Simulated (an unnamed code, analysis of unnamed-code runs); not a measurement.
**V_F (F centre) in LiF (Fm-3m), charge +1**

One charge state (+1) of a vacancy in LiF (Fm-3m), run in a cell of 64 host atoms with 1 F taken out.

Program: the unnamed code. Level of theory: plane-wave PAW DFT, r2SCAN; relaxation and single points of a defect supercell at fixed charge in a uniform background. Results are calculated unless marked as measured.

## 1. The starting structure

The cell holds 63 atoms: 32 Li and 31 F. Its edges and angles: a = 7.979 Å, b = 7.979 Å, c = 7.979 Å, α = 90.0°, β = 90.0°, γ = 90.0°. It derives from LiF (space group Fm-3m). Nearest the centre at fractional (0.250, 0.500, 0.500): Li28 at 1.99 Å, Li27 at 1.99 Å, Li25 at 1.99 Å, Li19 at 1.99 Å, Li12 at 1.99 Å, Li56 at 1.99 Å, F31 at 2.82 Å, F29 at 2.82 Å. The cell carries charge +1.

Screening for the image-charge correction: ε∞ = 2.09, ε0 = 9.00, computed on the host (DFPT, PBEsol, on the r2SCAN cell), and a cell off the functional's own equilibrium shifts the ionic part.

The cell's shortest repeat is 8.0 Å.

## 2. Relaxation, r2SCAN

Each atom starts 0.05 Å or so off its site in a random direction: a symmetric start keeps its symmetry, and would miss off-centre moves and Jahn–Teller distortions. Forces are taken at the zone centre alone. The cell holds 1 electron fewer than the neutral one, with a uniform background that keeps it neutral on the whole.

Contents of qp1.relax_smeared/input.yaml:

```yaml
crystal:
  lattice:
    - [7.97926893, 0.0, 0.0]
    - [0.0, 7.97926893, 0.0]
    - [0.0, 0.0, 7.97926893]
  atoms:
    - { symbol: Li, position: [0.0, 0.0, 0.0] }
    - { symbol: Li, position: [0.0, 0.25, 0.25] }
    - { symbol: Li, position: [0.25, 0.0, 0.25] }
    - { symbol: Li, position: [0.25, 0.25, 0.0] }
    - { symbol: F, position: [0.0, 0.0, 0.25] }
    - { symbol: F, position: [0.0, 0.25, 0.0] }
    - { symbol: F, position: [0.25, 0.0, 0.0] }
    - { symbol: F, position: [0.25, 0.25, 0.25] }
    - { symbol: Li, position: [0.0, 0.0, 0.5] }
    - { symbol: Li, position: [0.0, 0.25, 0.75] }
    - { symbol: Li, position: [0.25, 0.0, 0.75] }
    - { symbol: Li, position: [0.25, 0.25, 0.5] }
    - { symbol: F, position: [0.0, 0.0, 0.75] }
    - { symbol: F, position: [0.0, 0.25, 0.5] }
    - { symbol: F, position: [0.25, 0.0, 0.5] }
    - { symbol: F, position: [0.25, 0.25, 0.75] }
    - { symbol: Li, position: [0.0, 0.5, 0.0] }
    - { symbol: Li, position: [0.0, 0.75, 0.25] }
    - { symbol: Li, position: [0.25, 0.5, 0.25] }
    - { symbol: Li, position: [0.25, 0.75, 0.0] }
    - { symbol: F, position: [0.0, 0.5, 0.25] }
    - { symbol: F, position: [0.0, 0.75, 0.0] }
    - { symbol: F, position: [0.25, 0.5, 0.0] }
    - { symbol: F, position: [0.25, 0.75, 0.25] }
    - { symbol: Li, position: [0.0, 0.5, 0.5] }
    - { symbol: Li, position: [0.0, 0.75, 0.75] }
    - { symbol: Li, position: [0.25, 0.5, 0.75] }
    - { symbol: Li, position: [0.25, 0.75, 0.5] }
    - { symbol: F, position: [0.0, 0.5, 0.75] }
    - { symbol: F, position: [0.0, 0.75, 0.5] }
    - { symbol: F, position: [0.25, 0.75, 0.75] }
    - { symbol: Li, position: [0.5, 0.0, 0.0] }
    - { symbol: Li, position: [0.5, 0.25, 0.25] }
    - { symbol: Li, position: [0.75, 0.0, 0.25] }
    - { symbol: Li, position: [0.75, 0.25, 0.0] }
    - { symbol: F, position: [0.5, 0.0, 0.25] }
    - { symbol: F, position: [0.5, 0.25, 0.0] }
    - { symbol: F, position: [0.75, 0.0, 0.0] }
    - { symbol: F, position: [0.75, 0.25, 0.25] }
    - { symbol: Li, position: [0.5, 0.0, 0.5] }
    - { symbol: Li, position: [0.5, 0.25, 0.75] }
    - { symbol: Li, position: [0.75, 0.0, 0.75] }
    - { symbol: Li, position: [0.75, 0.25, 0.5] }
    - { symbol: F, position: [0.5, 0.0, 0.75] }
    - { symbol: F, position: [0.5, 0.25, 0.5] }
    - { symbol: F, position: [0.75, 0.0, 0.5] }
    - { symbol: F, position: [0.75, 0.25, 0.75] }
    - { symbol: Li, position: [0.5, 0.5, 0.0] }
    - { symbol: Li, position: [0.5, 0.75, 0.25] }
    - { symbol: Li, position: [0.75, 0.5, 0.25] }
    - { symbol: Li, position: [0.75, 0.75, 0.0] }
    - { symbol: F, position: [0.5, 0.5, 0.25] }
    - { symbol: F, position: [0.5, 0.75, 0.0] }
    - { symbol: F, position: [0.75, 0.5, 0.0] }
    - { symbol: F, position: [0.75, 0.75, 0.25] }
    - { symbol: Li, position: [0.5, 0.5, 0.5] }
    - { symbol: Li, position: [0.5, 0.75, 0.75] }
    - { symbol: Li, position: [0.75, 0.5, 0.75] }
    - { symbol: Li, position: [0.75, 0.75, 0.5] }
    - { symbol: F, position: [0.5, 0.5, 0.75] }
    - { symbol: F, position: [0.5, 0.75, 0.5] }
    - { symbol: F, position: [0.75, 0.5, 0.5] }
    - { symbol: F, position: [0.75, 0.75, 0.75] }
  host:
    repeats: [2, 2, 2]
    atoms:
      - { symbol: Li, position: [0.0, 0.0, 0.0] }
      - { symbol: Li, position: [0.0, 0.5, 0.5] }
      # ... 6 more atoms of the perfect host
total_charge: 1
basis:
  ecutwfc: 500
  xc_grid: 2
hamiltonian:
  xc: r2scan
kpoints:
  mp_grid: { grid: [1, 1, 1] }
scf:
  occupations: { method: fermi_dirac, width: 0.01 }
  max_iter: 60
output:
  forces: true
  charged_corrections:
    epsilon: 2.09
    static_epsilon: 9.0
    defect_position: [0.25, 0.5, 0.5]
relax:
  f_tol: 0.01
  max_steps: 80
  random_displacement: { amplitude: 0.05, seed: 202 }
checkpoint:
  write: "../qp1.relax_smeared.run"
  compress: false
  write_wavefunctions: true
  write_every: 100000
```

Command:

```bash
$ dft run input.yaml --threads 4 --pin off --max-ram 14131MiB --backend cpu --events-out ev --progress --plain --runs-dir out
```

Numbers of over 12 decimals in the logs are rounded to 6 here.

The program printed:

```text
[... repeated set-up lines and file paths are left out, and long positions are rounded to six places ...]
Engine: dft, aarch64-unknown-linux-gnu
Pseudopotentials: kind: paw
Pseudopotential: Li, paw, valence charge 3, recommended cutoff 500 eV (meta_gga), Li.paw
Pseudopotential: F, paw, valence charge 7, recommended cutoff 500 eV (meta_gga), F.paw
Functional definition: r2SCAN
  parameter k0 = 0.174
  parameter k1 = 0.065
  parameter a1 = 4.9479
  exchange = r2scan_x(k0 = k0, k1 = k1, a1 = a1)
  correlation = r2scan_c
Crystal: 63 atoms, lattice volume = 508.030 Å³
Basis set: ecut = 500 eV, 12965 PW (Γ), exchange–correlation on 120×120×120 points (8 copies of the dense FFT grid, shifted against one another)
Bands: 219, of which v1, the nominal top of the filled ones, is band 156 counted from 1 (155 counted from 0)
Symmetry: 1 space group operations
k-points: 1
Non-local potential: Li, projectors of the file, l = 0: 3, l = 1: 2, l = 2: 1
Non-local potential: F, projectors of the file, l = 0: 2, l = 1: 2, l = 2: 1
PAW form: soft (Blöchl's): semilocal exchange-correlation on the pseudo side does not see the compensation charge
PAW frozen core: F, regenerated for the run's functional (the file was generated under x = pbe(κ = 0.804, μ = 0.219515), c = pbe(β = 0.066725))
PAW one-centre angular grid: Li, 302 points (default); XC on 327 of its mesh's 2665 points in the sphere
PAW one-centre angular grid: F, 302 points (default); XC on 160 Gauss nodes
Initial density: superposition of atomic densities (neutral atoms scaled as one to the charged cell's electrons: chi_scale 0, normalization atom), corrected by the library's trained network
Initial wavefunctions: pseudopotential atomic-orbital guess
Functional: x = r2scan, c = r2scan; τ floored in thin density (d = 2e-4 eV/Å³)
SCF iter   1: F=—  HF=-31777.039341 eV  |F-HF|=—  |Δ(HF+E_count)|=         —  Δρ=1.86e-2  dr2=2.67e0  dr2_τ=1.23e0  ethr=1.77e-3  ⟨swp⟩=5.0  Hψ=858  notcnv=0  defer=38
preconditioner: auto → Resta (q_TF=auto, 2.515 Å⁻¹)  ε∞=2.4  [insulator: Δε(μ)=6.754 eV  Ē_g=21.934 eV  σ=0.010 eV  W_gap=1.00  n_scr=146 (ndim 8)  ℏωp=25.9 eV  f_vac=0.000  D(μ)=0.00/eV (n_scr^D=0)  ε∞_Penn≈2.4]
SCF iter   2: F=—  HF=-31777.594723 eV  |F-HF|=—  |Δ(HF+E_count)|=   5.55e-1  Δρ=6.83e-3  dr2=5.75e-1  dr2_τ=2.48e-2  ethr=8.56e-4  ⟨swp⟩=2.0  Hψ=301  notcnv=0  defer=58
SCF iter   3: F=—  HF=-31777.529600 eV  |F-HF|=—  |Δ(HF+E_count)|=   6.51e-2  Δρ=2.90e-3  dr2=1.21e-1  dr2_τ=3.19e-3  ethr=1.84e-4  ⟨swp⟩=3.0  Hψ=257  notcnv=0  defer=58
SCF iter   4: F=—  HF=-31777.542480 eV  |F-HF|=—  |Δ(HF+E_count)|=   1.29e-2  Δρ=8.37e-4  dr2=3.65e-3  dr2_τ=2.93e-4  ethr=3.89e-5  ⟨swp⟩=4.0  Hψ=328  notcnv=0  defer=58
SCF iter   5: F=—  HF=-31777.543297 eV  |F-HF|=—  |Δ(HF+E_count)|=   8.17e-4  Δρ=3.73e-4  dr2=3.91e-4  dr2_τ=4.15e-5  ethr=1.17e-6  ⟨swp⟩=2.0  Hψ=350  notcnv=0  defer=58
SCF iter   6: F=—  HF=-31777.543104 eV  |F-HF|=—  |Δ(HF+E_count)|=   1.92e-4  Δρ=1.03e-4  dr2=3.48e-5  dr2_τ=4.17e-6  ethr=1.25e-7  ⟨swp⟩=2.0  Hψ=290  notcnv=0  defer=58
SCF iter   7: F=-31777.543106 eV  HF=-31777.543106 eV  |F-HF|=2.95e-7  |Δ(HF+E_count)|=   1.45e-6  Δρ=1.94e-5  dr2=1.79e-6  dr2_τ=1.37e-7  ethr=8.01e-10  ⟨swp⟩=2.0  Hψ=665  notcnv=0
SCF 1 converged in 7 iterations: F = -31777.543106 eV  dr2 = 1.79e-6
  greatest PAW one-centre occupation: 0.999 electrons in one spin orbital (limit 2), on the Li atom at site 9 (counted from 0), in its partial waves of l = 0
relax step   1: F+E_penalty+E_count = -31777.54310605 eV  Δ(F+E_penalty+E_count) = +0.000e0 eV  max|allowed force component| = 1.748e0 eV/Å  Δτ_max = 0.0000 Å  (7 SCF iters, dr2 threshold 2.50e-6 eV, accepted)
[... the SCF cycles and remarks between the steps are left out from here to the last step ...]
relax step   2: F+E_penalty+E_count = -31778.94783821 eV  Δ(F+E_penalty+E_count) = -1.405e0 eV  max|allowed force component| = 6.686e-1 eV/Å  Δτ_max = 0.1510 Å  (6 SCF iters, dr2 threshold 1.00e-4 eV, accepted)
relax step   3: F+E_penalty+E_count = -31779.35268352 eV  Δ(F+E_penalty+E_count) = -4.048e-1 eV  max|allowed force component| = 7.613e-2 eV/Å  Δτ_max = 0.1062 Å  (6 SCF iters, dr2 threshold 2.79e-5 eV, accepted)
relax step   4: F+E_penalty+E_count = -31779.36001981 eV  Δ(F+E_penalty+E_count) = -7.336e-3 eV  max|allowed force component| = 2.497e-3 eV/Å  Δτ_max = 0.0170 Å  (6 SCF iters, dr2 threshold 3.62e-7 eV, accepted)
relax step   5: F+E_penalty+E_count = -31779.36001986 eV  Δ(F+E_penalty+E_count) = -5.035e-8 eV  max|allowed force component| = 2.480e-3 eV/Å  Δτ_max = 0.0000 Å  (2 SCF iters, accepted)
relax step   6: F+E_penalty+E_count = -31779.35844561 eV  Δ(F+E_penalty+E_count) = +1.574e-3 eV  max|allowed force component| = 2.042e-2 eV/Å  Δτ_max = 0.0104 Å  (6 SCF iters, rejected (line search))
Initial density: read from a saved state, or passed on in memory by an earlier SCF of this step, an earlier step, the calling program or the single point that the run made first
iter 1 solved again at ethr=7.52e-10 eV; its pass at ethr=3.10e-3 eV (dr2=2.35e-6 eV) is discarded
SCF iter   1: F=—  HF=-31779.360027 eV  |F-HF|=—  |Δ(HF+E_count)|=         —  Δρ=3.54e-6  dr2=2.69e-8  dr2_τ=5.27e-9  ethr=7.52e-10  ⟨swp⟩=16.0  Hψ=2328  notcnv=0
SCF iter   2: F=-31779.360020 eV  HF=-31779.360020 eV  |F-HF|=5.84e-9  |Δ(HF+E_count)|=   7.35e-6  Δρ=1.89e-6  dr2=8.52e-9  dr2_τ=1.34e-9  ethr=8.61e-12  ⟨swp⟩=3.0  Hψ=383  notcnv=0
SCF 7 converged in 2 iterations: F = -31779.360020 eV  dr2 = 8.52e-9
relax step   7: F+E_penalty+E_count = -31779.36001987 eV  Δ(F+E_penalty+E_count) = -3.158e-9 eV  max|allowed force component| = 2.480e-3 eV/Å  Δτ_max = 0.0000 Å  (2 SCF iters, accepted)
NSCF: frozen V_eff on 1 k-points
the band table was solved once a step of the walk had ended and its energy, with any forces and stress, was formed, with the checks that follow a solve (759 applications of the Hamiltonian). They found nothing against the state; [...]
iter 1 solved again at ethr=2.73e-12 eV; its pass at ethr=3.10e-3 eV (dr2=8.51e-9 eV) is discarded
SCF iter   1: F=—  HF=-31779.360020 eV  |F-HF|=—  |Δ(HF+E_count)|=         —  Δρ=1.89e-6  dr2=8.50e-9  dr2_τ=1.34e-9  ethr=2.73e-12  ⟨swp⟩=2.0  Hψ=749  notcnv=0
SCF iter   2: F=-31779.360020 eV  HF=-31779.360020 eV  |F-HF|=2.38e-9  |Δ(HF+E_count)|=   4.27e-9  Δρ=1.06e-6  dr2=2.99e-9  dr2_τ=4.52e-10  ethr=2.72e-12  ⟨swp⟩=2.0  Hψ=379  notcnv=0
SCF 8 converged in 2 iterations: F = -31779.360020 eV  dr2 = 2.99e-9
NSCF: frozen V_eff on 1 k-points
the band table was solved once a step of the walk had ended and its energy, with any forces and stress, was formed, with the checks that follow a solve (751 applications of the Hamiltonian). They found nothing against the state; [...]
SCF converged after 2 iterations
Free energy (F): -31779.360020 eV
Harris-Foulkes:  -31779.360020 eV  (|F-HF|=2.38e-9)
Internal energy: -31779.360020 eV  (E = F + TS)
E sigma→0 (E₀):  -31779.360020 eV
Fermi energy:    4.426279 eV
--- Per-component energies (eV) ---
  E_band       = -4028.495127
  E_kinetic    = 7223.015314
  E_local      = -20382.765241  (includes V_loc(G=0)·N_el)
  E_nonlocal   = 1195.857057
  E_hartree    = 7222.255357
  E_xc         = -2829.527287
  E_vxc        = -4139.338702  (∫ρ·V_xc dr)
  E_paw        = -6999.051179  (= ΣΔE_a)
  E_vpaw       = -2670.279420  (= ΣTr[D̂ρ^β])
  E_aug_tail   = 0.033635  (compensation charges beyond the density's cutoff)
  E_vtau       = 300.471778  (kinetic-family band-sum trace: ∫τ·v_τ [+ j·A + Jᵃ·Aᵃ] dr)
  E_ewald      = -17208.204539
  E_core_change = -0.973137  (= ΣΔE_core)
  E_smearing   = -0.000000  (= −TS)
  E_closure    = -0.000000  (closes the sum)
  E_deformation_potential = 15.836119  (in the stress; not in F)
  Σ components = -31779.360020   (vs F -31779.360020, Δ=0.00e0)
--- Forces (eV/Å), atoms counted from 1 ---
  atom   1  Li     0.00055008    -0.00047491     0.00027717
  atom   2  Li     0.00048328     0.00028823    -0.00060696
  [... 9 atoms left out ...]
  atom  12  Li    -0.00069818     0.00142380    -0.00034679
  [... 6 atoms left out ...]
  atom  19  Li    -0.00064682     0.00057779     0.00013391
  [... 4 atoms left out ...]
  atom  24  F      0.00067024    -0.00159621     0.00234107
  atom  25  Li     0.00088207    -0.00001980     0.00028587
  [... 1 atom left out ...]
  atom  27  Li    -0.00015367     0.00118426    -0.00141725
  atom  28  Li    -0.00029769    -0.00051261     0.00049253
  atom  29  F      0.00176655    -0.00023975    -0.00060003
  [... 1 atom left out ...]
  atom  31  F      0.00062798    -0.00132232    -0.00109353
  [... 24 atoms left out ...]
  atom  56  Li    -0.00096222     0.00146763    -0.00134046
  [... 4 atoms left out ...]
  atom  61  F     -0.00200030    -0.00120403     0.00008466
  [... 2 atoms left out ...]
  max |Σ_I F_I| component: 6.17e-3 eV/Å
--- Charged-cell corrections in eV (Makov–Payne, q = +1.000 e, ε = 9.000) ---
  F (periodic)     = -31779.360020  (uncorrected; the corrections below are reported, never added to it)
  E_corr1          = +0.284460  (monopole, q²α_M/2εL)
  F Makov-Payne    = -31779.075560  (F + E_corr1; no measured alignment; for a localised charge, not one spread in a band: unchecked)
  no potential alignment in this run, which stands beside a crystal: run the host's input off dft write-host-input, and read the two finished runs by dft place-levels (neither reads a slab, a wire or a sheet, whose cell leaves a vacuum)
--- Band table (eV) ---
  k-point 0: bands = ["-41.4471", "-41.4321", "-41.4317", "-41.4306", [... 211 left out ...] "19.0903", "19.5605", "19.5607", "19.5607"]
--- Relaxed structure (7 steps of the walk, 6 accepted, 0 SCFs on fresh bases) ---
  F+E_penalty+E_count = -31779.36001987 eV   max|allowed force component| = 2.480e-3 eV/Å
  atoms:
    - { symbol: Li, position: [-0.001015, -0.000302, -0.000878] }
    - { symbol: Li, position: [0.000463, 0.249657, 0.249150] }
    [... 9 atoms left out ...]
    - { symbol: Li, position: [0.250505, 0.226644, 0.499224] }
    [... 6 atoms left out ...]
    - { symbol: Li, position: [0.250540, 0.499665, 0.226185] }
    [... 4 atoms left out ...]
    - { symbol: F, position: [0.250498, 0.743852, 0.255046] }
    - { symbol: Li, position: [-0.022583, 0.499734, 0.499149] }
    [... 1 atom left out ...]
    - { symbol: Li, position: [0.250468, 0.499647, 0.772320] }
    - { symbol: Li, position: [0.250501, 0.772766, 0.499177] }
    - { symbol: F, position: [0.006362, 0.499707, 0.743288] }
    [... 1 atom left out ...]
    - { symbol: F, position: [0.250492, 0.743817, 0.743313] }
    [... 24 atoms left out ...]
    - { symbol: Li, position: [0.523548, 0.499644, 0.499277] }
    [... 4 atoms left out ...]
    - { symbol: F, position: [0.494621, 0.743827, 0.499171] }
    [... 2 atoms left out ...]
```

Wall time 33 s (4 threads of Arm Neoverse V2, shared host); peak memory 0.84 GiB.

The steps of the relaxation:

```
step  energy less that of the first step (eV)  largest force component (eV/Å)
   1                                   0.0000                          1.7477
   2                                  -1.4047                          0.6686
   3                                  -1.8096                          0.0761
   4                                  -1.8169                          0.0025
   5                                  -1.8169                          0.0025
   6                                  -1.8153                          0.0204
   7                                  -1.8169                          0.0025
```

Relaxation step 6 was tried and not accepted.

The atoms that moved most (Å, from the sites as typed, ahead of the random displacement, the mean shift of all atoms taken out):

```
atom      dx      dy      dz  length
Li27   0.000   0.000   0.185   0.185
Li25  -0.184   0.000   0.000   0.184
Li28   0.000   0.184   0.000   0.184
Li12   0.000  -0.184   0.000   0.184
Li56   0.184   0.000   0.001   0.184
Li19   0.000   0.000  -0.183   0.183
 F45  -0.047   0.047   0.000   0.067
 F52  -0.047   0.000   0.047   0.066
```

The largest force component ends at 0.0025 eV/Å, within the tolerance of 0.01 eV/Å. The energy fell by 1.82 eV, counted from the randomly displaced start.

Neighbours of the ideal centre at the end:

```
atom  distance (Å)
Li27         2.173
Li25         2.175
Li28         2.176
Li12         2.181
Li56         2.183
Li19         2.185
 F29         2.747
 F31         2.748
 F30         2.751
 F16         2.752
 F60         2.753
 F14         2.754
 F61         2.756
 F21         2.757
 F24         2.758
 F45         2.759
```

(Part 1 of 2 ends here.)

[Logs are printed without paths, hosts, clocks, repeated set-up lines and the standing remarks that a program may print on its own settings, such as how far it seeks lower states.]

[Hosts, paths, dates, database ids (printed as entryN), source tags and the programs' standing remarks are cut or masked in the printed files.]

[A defect's name tells the site on which it was built; relaxed atoms can leave that site.]

[For some hosts the program warned that the k-mesh of the response run may be too coarse for force constants and the static dielectric constant; such warnings are not shown here.]
